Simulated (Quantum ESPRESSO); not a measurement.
# Al L₃ ELNES/XANES of AlCl3 (C2/m) from DFT, part 4 of 4

Aim: the near-edge shape at the Al L₃ edge of AlCl3 (C2/m), and what the core hole does to it.

Quantum ESPRESSO 7.5; X-ray absorption near-edge structure, plane-wave PAW LDA, one-electron final states by a Lanczos continued fraction.

So far. Step 8 (Spectrum with FCH, Al atom 7): The hole costs E(hole) − E(ground) = 70.80 eV, and the lowest empty level of the hole cell lies at 5.53 eV, which puts the zero at 76.33 eV. Two terms are added: -0.74 eV, since the hole is spin-paired here and a spin-polarised one costs that much less in the free atom (computed apart); −0.15 eV, a third of the tabulated L₂–L₃ splitting, since the scalar-relativistic hole is their mean. The photon energy is then 75.44 eV. The tabulated edge of the element is 72.5 eV.

## 12. Cell with HCH, Al atom 7

Level of this step: plane-wave PAW DFT, LDA, scalar-relativistic, self-consistent field (Quantum ESPRESSO).

The holes are 5.9 Å apart. Half a hole is Slater's transition state, a compromise that weakens the attraction.

Changed against the first core-hole run: core hole from full to half.

File scf.in:

```
&control
   calculation='scf', prefix='x', pseudo_dir='../pp', outdir='tmp', tprnfor=.true.
/
&system
   ibrav=0, nat=8, ntyp=3, nbnd=28
   ecutwfc=46, ecutrho=260
   occupations='fixed'
   tot_charge=0.5
/
&electrons
   conv_thr=8.0e-08, electron_maxstep=120
   mixing_beta=0.5
/
ATOMIC_SPECIES
Cl 1.0 Cl.lda-nl-kjpaw.UPF
Al0 1.0 Al.lda-n-kjpaw-2phch.UPF
Al 1.0 Al.lda-n-kjpaw.UPF
CELL_PARAMETERS angstrom
  2.95700000 -5.11700000 0.00000000
  2.95700000 5.11700000 0.00000000
  -1.92533108 0.00000000 5.83875023
ATOMIC_POSITIONS crystal
Cl   0.78530000 0.78530000 0.77370000
Cl   0.21470000 0.21470000 0.22630000
Cl   0.42689000 0.06951000 0.77520000
Cl   0.93049000 0.57311000 0.22480000
Cl   0.57311000 0.93049000 0.22480000
Cl   0.06951000 0.42689000 0.77520000
Al0  0.16620000 0.83380000 0.00000000
Al   0.83380000 0.16620000 0.00000000
K_POINTS automatic
4 4 3 0 0 0
```

The run is started by

```
OMP_NUM_THREADS=1 mpirun --oversubscribe --bind-to none -np 4 pw.x -nk 4 -in scf.in > scf.out
```

What it wrote:

```text
     [... banner and references ...]
[banner, memory and clock lines left out]
using ibrav=0 with symmetry is DISCOURAGED, use correct ibrav instead

     G-vector sticks info

     bravais-lattice index     =            0
     lattice parameter (alat)  =      11.1682  a.u.
     unit-cell volume          =    1192.3760 (a.u.)^3
     number of atoms/cell      =            8
     number of atomic types    =            3
     number of electrons       =        48.00
     number of Kohn-Sham states=           28
     kinetic-energy cutoff     =      46.0000  Ry
     charge density cutoff     =     260.0000  Ry
     scf convergence threshold =      8.0E-08
     mixing beta               =       0.5000
     number of iterations used =            8  plain     mixing
     Exchange-correlation= SLA  PZ   NOGX NOGC
                           (   1   1   0   0   0   0   0)

     celldm(1)=  11.168192  celldm(2)=   0.000000  celldm(3)=   0.000000
     celldm(4)=   0.000000  celldm(5)=   0.000000  celldm(6)=   0.000000

     crystal axes: (cart. coord. in units of alat)
               a(1) = (   0.500342  -0.865828   0.000000 )
               a(2) = (   0.500342   0.865828   0.000000 )
               a(3) = (  -0.325778   0.000000   0.987952 )

     reciprocal axes: (cart. coord. in units 2 pi/alat)
               b(1) = (  0.999316 -0.577482  0.329525 )
               b(2) = (  0.999316  0.577482  0.329525 )
               b(3) = ( -0.000000  0.000000  1.012195 )

     PseudoPot. #1 for Cl:     Pseudo is Projector augmented-wave + core cor, Zval =  7.0

     PseudoPot. #2 for Al:     Pseudo is Projector augmented-wave + core cor, Zval =  3.5

[...]
iteration #  8     ecut=    46.00 Ry     beta= 0.50
     Davidson diagonalization with overlap
     ethr =  4.26E-10,  avg # of iterations =  3.4

     total energy              =    -536.53194910 Ry
     estimated scf accuracy    <       0.00000011 Ry

     iteration #  9     ecut=    46.00 Ry     beta= 0.50
     Davidson diagonalization with overlap
     ethr =  2.35E-10,  avg # of iterations =  2.0

     End of self-consistent calculation

          k = 0.0000 0.0000 0.0000 (  6253 PWs)   bands (ev):

   -12.9479 -11.6208 -11.4732 -11.4602 -11.1266 -11.1141  -4.1585  -2.8179
    -1.9627  -1.8148  -1.6848  -1.2653  -1.1361  -0.0156   0.4364   0.5527
     0.6549   0.9582   0.9912   1.5857   1.6719   1.7378   1.7501   1.8142
     6.3896   7.3461   8.6100   9.3728

     [... bands of 16 further k-points ...]

     highest occupied, lowest unoccupied level (ev):     2.0098    6.3896

!    total energy              =    -536.53194912 Ry
     total all-electron energy =     -6488.533163 Ry
     estimated scf accuracy    <          2.8E-09 Ry

     The total energy is the sum of the following terms:
     one-electron contribution =     -26.69355881 Ry
     hartree contribution      =      36.78677130 Ry
     xc contribution           =     -46.04524042 Ry
     ewald contribution        =    -155.23800912 Ry
     one-center paw contrib.   =    -345.34191207 Ry

     convergence has been achieved in   9 iterations

     Forces acting on atoms (cartesian axes, Ry/au):

     atom    1 type  1   force =     0.00569880   -0.01469877    0.00693268
     atom    2 type  1   force =    -0.00569880   -0.01469877   -0.00693268
     atom    3 type  1   force =    -0.01591049    0.00169881    0.00751122
[...]
atom    7 type  2   force =     0.00000000   -0.00174020   -0.00000000
     atom    8 type  3   force =    -0.00000000    0.00200169    0.00000000

     Total force =     0.042964     Total SCF correction =     0.000095

     XML data file, charge density, pseudopotentials, collected wavefunctions
```

Wall time 26 s (4 MPI ranks of Intel Xeon Platinum 8375C at 2.90GHz (Ice Lake), shared host); peak memory 0.2 GiB; 1.7 min of CPU time.

Energy with the hole: -88280.991 eV, cores included.

## 13. Spectrum with HCH, Al atom 7

Changed against the first core-hole run: core hole from full to half.

File xspectra.in:

```
&input_xspectra
   calculation='xanes_dipole', edge='L3'
   prefix='x', outdir='tmp', xiabs=2, xe0=4.1997
   xonly_plot=.false., x_save_file='xanes.sav'
   xniter=3000, xcheck_conv=20, xerror=0.005
   xcoordcrys=.false., xepsilon(1)=1, xepsilon(2)=0, xepsilon(3)=0
/
&plot
   xnepoint=413, xemin=-10, xemax=45, terminator=.true., cut_occ_states=.true.
   xgamma=0.4
/
&pseudos
   filecore='../Al.wfc'
/
&cut_occ
   cut_desmooth=0.1, cut_stepl=0.05, cut_stepu=0.05, cut_ierror=1e-5
/
5 5 4 0 0 0
```

The run is started by

```
OMP_NUM_THREADS=1 mpirun --oversubscribe --bind-to none -np 4 xspectra.x -nk 4 -in xspectra.in > xspectra.out
```

What it wrote:

```text
     [... banner and references ...]
Reading input_file

     calculation: xanes_dipole

     xepsilon  [cartesian coordinates]:   1.000000   0.000000   0.000000

     xonly_plot: FALSE
        => complete calculation: Lanczos + spectrum plot

     filecore (core-wavefunction file): ../Al.wfc

     main plot parameters:
        cut_occ_states: TRUE
        gamma_mode:  constant
        -> using xgamma [eV]:  0.40
        xemin [eV]: -10.00
        xemax [eV]:  45.00
        xnepoint:  413
        xe0 [eV]:   4.199700 (energy zero read in input file)

[...]
Results of STEP 1 successfully written in x_save_file
     x_save_file name:
     ->  xanes.sav
     x_save_file version:  2

     ... End STEP 1 ...

     ... Begin STEP 2 ...

     The spectrum is calculated using the following parameters:
        xe0 [eV]:    4.1997
        the occupied states are elimintate from the spectrum
        xemin [eV]: -10.00
        xemax [eV]:  45.00
        xnepoint:  413
        constant broadening parameter [eV]:    0.400
        Core level energy [eV]:  -72.50
         (from electron binding energy of neutral atoms in X-ray data booklet)

     Cross-section successfully written in xanes.dat

     ... End STEP 2 ...

                                END JOB XSpectra
```

Run time: 9 min. Hardware: 4 MPI ranks; peak memory 0.15 GiB.

| E (eV) | first run | this run |
| --- | --- | --- |
| -2.0 | 0.07 | 0.07 |
| -1.0 | 0.15 | 0.15 |
| 0.0 | 0.88 | 0.78 |
| 1.0 | 0.39 | 0.87 |
| 2.0 | 0.99 | 0.72 |
| 3.0 | 1.76 | 1.69 |
| 4.0 | 1.04 | 1.62 |
| 5.0 | 1.60 | 1.63 |
| 6.0 | 1.50 | 1.23 |
| 7.0 | 1.24 | 1.20 |
| 8.0 | 1.19 | 1.25 |
| 9.0 | 1.23 | 0.78 |
| 10.0 | 0.76 | 0.55 |
| 11.0 | 0.53 | 0.52 |
| 12.0 | 0.55 | 0.64 |
| 13.0 | 0.67 | 0.75 |
| 14.0 | 0.79 | 0.83 |
| 15.0 | 0.91 | 1.02 |
| 16.0 | 0.98 | 0.97 |
| 17.0 | 0.99 | 0.99 |
| 18.0 | 1.02 | 1.02 |
| 19.0 | 1.04 | 0.93 |
| 20.0 | 0.89 | 0.83 |
| 21.0 | 0.84 | 0.83 |
| 22.0 | 0.84 | 0.76 |
| 23.0 | 0.77 | 0.72 |
| 24.0 | 0.74 | 0.67 |
| 25.0 | 0.67 | 0.58 |
| 26.0 | 0.60 | 0.65 |
| 27.0 | 0.66 | 0.68 |
| 28.0 | 0.70 | 0.64 |
| 29.0 | 0.67 | 0.66 |
| 30.0 | 0.69 | 0.71 |
| 31.0 | 0.73 | 0.75 |
| 32.0 | 0.79 | 0.80 |

Against the first run the r.m.s. difference is 19 %. The highest intensity below 16 eV goes from 3.2 eV (1.90) to 3.2 eV (1.70).

## 14. What the core hole does

Both curves are counted from their own zero, so only the shift of weight within the empty states shows.

| E (eV) | no hole | FCH |
| --- | --- | --- |
| -2.0 | 0.07 | 0.07 |
| -1.0 | 0.15 | 0.15 |
| 0.0 | 0.69 | 0.88 |
| 1.0 | 1.00 | 0.39 |
| 2.0 | 1.01 | 0.99 |
| 3.0 | 1.72 | 1.76 |
| 4.0 | 1.64 | 1.04 |
| 5.0 | 1.37 | 1.60 |
| 6.0 | 1.23 | 1.50 |
| 7.0 | 1.23 | 1.24 |
| 8.0 | 0.91 | 1.19 |
| 9.0 | 0.59 | 1.23 |
| 10.0 | 0.47 | 0.76 |
| 11.0 | 0.60 | 0.53 |
| 12.0 | 0.70 | 0.55 |
| 13.0 | 0.77 | 0.67 |
| 14.0 | 0.96 | 0.79 |
| 15.0 | 0.99 | 0.91 |
| 16.0 | 0.96 | 0.98 |
| 17.0 | 0.98 | 0.99 |
| 18.0 | 1.02 | 1.02 |
| 19.0 | 0.84 | 1.04 |
| 20.0 | 0.83 | 0.89 |
| 21.0 | 0.75 | 0.84 |
| 22.0 | 0.74 | 0.84 |
| 23.0 | 0.68 | 0.77 |
| 24.0 | 0.61 | 0.74 |
| 25.0 | 0.63 | 0.67 |
| 26.0 | 0.66 | 0.60 |
| 27.0 | 0.65 | 0.66 |
| 28.0 | 0.65 | 0.70 |
| 29.0 | 0.66 | 0.67 |
| 30.0 | 0.70 | 0.69 |
| 31.0 | 0.76 | 0.73 |
| 32.0 | 0.89 | 0.79 |

With each curve scaled to its own mean, the area from −2 to 6 eV with the hole is 7.5 against 8.4, and the centre of weight from −1 to 20 eV moves by +0.3 eV (first and strongest maxima below 20 eV: 0.6 eV (1.28), 3.2 eV (1.79) and 4.4 eV (1.67) without the hole, 0.1 eV (1.01), 3.2 eV (1.90), 5.5 eV (1.70) and 8.8 eV (1.27) with it): the weight at the onset falls. The hole also narrows the gap from 5.1 to 3.5 eV by pulling down the level that sets the zero, so features seem to sit higher above it.

## 15. Summary of results

| Property | Result |
| --- | --- |
| absorber and edge | Al L₃, atom 7 of the ground-state input (counted from 1) |
| surroundings | 6 Cl at 2.31 Å (octahedral, site symmetry 2) |
| highest intensity below 16 eV | 3.2 eV above the zero, height 1.90 |
| photon energy of the zero, with the added terms | 75.4 eV (raw 76.3 eV; uncertain by a few eV) |

The Al L₃ edge of atom 7, with 6 Cl at 2.31 Å (octahedral, site symmetry 2), has its highest intensity of the first 16 eV at 3.2 eV above the zero, near 79 eV in photon energy (uncertain by a few eV), 1.9 times the mean level of the first 20 eV (Lorentzian half width 0.4 eV). With each curve scaled to its own mean, the area from −2 to 6 eV with the hole is 7.5 against 8.4, and the centre of weight from −1 to 20 eV moves by +0.3 eV (first and strongest maxima below 20 eV: 0.6 eV (1.28), 3.2 eV (1.79) and 4.4 eV (1.67) without the hole, 0.1 eV (1.01), 3.2 eV (1.90), 5.5 eV (1.70) and 8.8 eV (1.27) with it): the weight at the onset falls. The hole also narrows the gap from 5.1 to 3.5 eV by pulling down the level that sets the zero, so features seem to sit higher above it. Changing the core hole from full to half alters the shape by 19 % r.m.s., a modest effect on the whole. At the Al L₃ edge of atom 7 polarisation matters most near 0.3 eV, where the curves differ by 0.8 on this scale. Only the L₃ part is meant: spin–orbit coupling of the core level isn't computed and the L₂ copy isn't added. The holes are only 5.9 Å apart, so the shape is probably not converged with cell size; no larger cell was run here. Lifetime broadening is put in by hand, and intensities beyond about 20 eV depend on it and on the partial waves; weight that the partial waves miss at high energy is lost. The structure is a published determination, not relaxed.

[Banner, clock and machine lines of the logs are left out without a mark of their own.]

[Logs are printed without paths, hosts, clocks, repeated set-up lines and the standing remarks that a program may print on its own settings, such as how far it seeks lower states.]

[Hosts, paths, dates, database ids (printed as entryN), source tags and the programs' standing remarks are cut or masked in the printed files.]

[Lists of maxima count a maximum above −3 eV only where it reaches 4 % of the highest in the window and stands out from its surroundings by 2 % of it (1.5 % where it reaches 55 %); shoulders and weaker maxima are passed over, and of the rest the first, up to two pre-edge ones and the few strongest are named.]
